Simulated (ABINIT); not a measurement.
An input for ABINIT 10.8.3 (PbS (R3m)):

```
acell 3*1.0 Angstrom
rprim 
  2.112661705785 1.219745804520 3.451916251808
  -2.112661705785 1.219745804520 3.451916251808
  0.000000000000 -2.439491609106 3.451916251784
ntypat 2
znucl 82 16
natom 2
typat 1 2
xred 
  0.980565780000 0.980565780000 0.980565780000
  0.475035550000 0.475035550000 0.475035550000
pp_dirpath "pseudos"
pseudos "Pb.upf, S.upf"
ecut 32
iscf -2
irdden 1
kptopt 0
nkpt 59
kpt 
  0.00000000 0.00000000 0.00000000
  0.06250000 0.06250000 0.06250000
  0.12500000 0.12500000 0.12500000
  0.18750000 0.18750000 0.18750000
  0.25000000 0.25000000 0.25000000
  0.31250000 0.31250000 0.31250000
  0.37500000 0.37500000 0.37500000
  0.43750000 0.43750000 0.43750000
  0.50000000 0.50000000 0.50000000
  0.53126179 0.46873821 0.50000000
  0.56252358 0.43747642 0.50000000
  0.59378537 0.40621463 0.50000000
  0.62504716 0.37495284 0.50000000
  0.65630895 0.34369105 0.50000000
  0.68757074 0.31242926 0.50000000
  0.71883253 0.28116747 0.50000000
  0.75009432 0.24990568 0.50000000
  0.50000000 -0.24990568 0.24990568
  0.50000000 -0.21866747 0.21866747
  0.50000000 -0.18742926 0.18742926
  0.50000000 -0.15619105 0.15619105
  0.50000000 -0.12495284 0.12495284
  0.50000000 -0.09371463 0.09371463
  0.50000000 -0.06247642 0.06247642
  0.50000000 -0.03123821 0.03123821
  0.50000000 0.00000000 0.00000000
  0.43750000 0.00000000 0.00000000
  0.37500000 0.00000000 0.00000000
  0.31250000 0.00000000 0.00000000
  0.25000000 0.00000000 0.00000000
  0.18750000 0.00000000 0.00000000
  0.12500000 0.00000000 0.00000000
  0.06250000 0.00000000 0.00000000
  0.00000000 0.00000000 0.00000000
  0.04686911 -0.04686911 0.00000000
  0.09373821 -0.09373821 0.00000000
  0.14060732 -0.14060732 0.00000000
  0.18747642 -0.18747642 0.00000000
  0.23434552 -0.23434552 0.00000000
  0.28121463 -0.28121463 0.00000000
  0.32808373 -0.32808373 0.00000000
  0.37495284 -0.37495284 -0.00000000
  0.62504716 0.00000000 0.37495284
  0.60941627 0.00000000 0.39058373
  0.59378537 0.00000000 0.40621463
  0.57815448 0.00000000 0.42184552
  0.56252358 0.00000000 0.43747642
  0.54689268 0.00000000 0.45310732
  0.53126179 0.00000000 0.46873821
  0.51563090 0.00000000 0.48436910
  0.50000000 0.00000000 0.50000000
  0.43750000 0.00000000 0.43750000
  0.37500000 0.00000000 0.37500000
  0.31250000 0.00000000 0.31250000
  0.25000000 0.00000000 0.25000000
  0.18750000 0.00000000 0.18750000
  0.12500000 0.00000000 0.12500000
  0.06250000 0.00000000 0.06250000
  0.00000000 0.00000000 0.00000000
istwfk *1
nband 21
nbdbuf 2
tolwfr 1e-08
nstep 40
prtwf 0
prtvol 0
indata_prefix "in"
outdata_prefix "out"
tmpdata_prefix "tmp"
```

```sh
OMP_NUM_THREADS=1 mpirun -n 4 abinit run.abi > log
```

How long will it take on 4 MPI ranks of Arm Neoverse V1, shared host, and how much memory?

It took 24 s; on shared hardware allow 12 s to 49 s. Peak host memory was 0.31 GiB.

[Paths, hosts, dates, memory and timing lines, banners, echoed tables and standing remarks are left out of the program output.]

[Logs are printed without paths, hosts, clocks, repeated set-up lines and the standing remarks that a program may print on its own settings, such as how far it seeks lower states.]

[Runs of the session that timed out or met a known fault of the program may be left out.]

[Hosts, paths, dates, database ids (printed as entryN), source tags and the programs' standing remarks are cut or masked in the printed files.]

[G0W0 gaps are taken among the corrected bands and points alone; a level outside them can change the order at an edge.]

[Where the unnamed code stands beside ABINIT at settings called matched, ABINIT's density can come from a denser mesh and the files from another edition; pairs whose starting gaps differed by over 0.03 eV were left out, so agreement reads better than it is.]
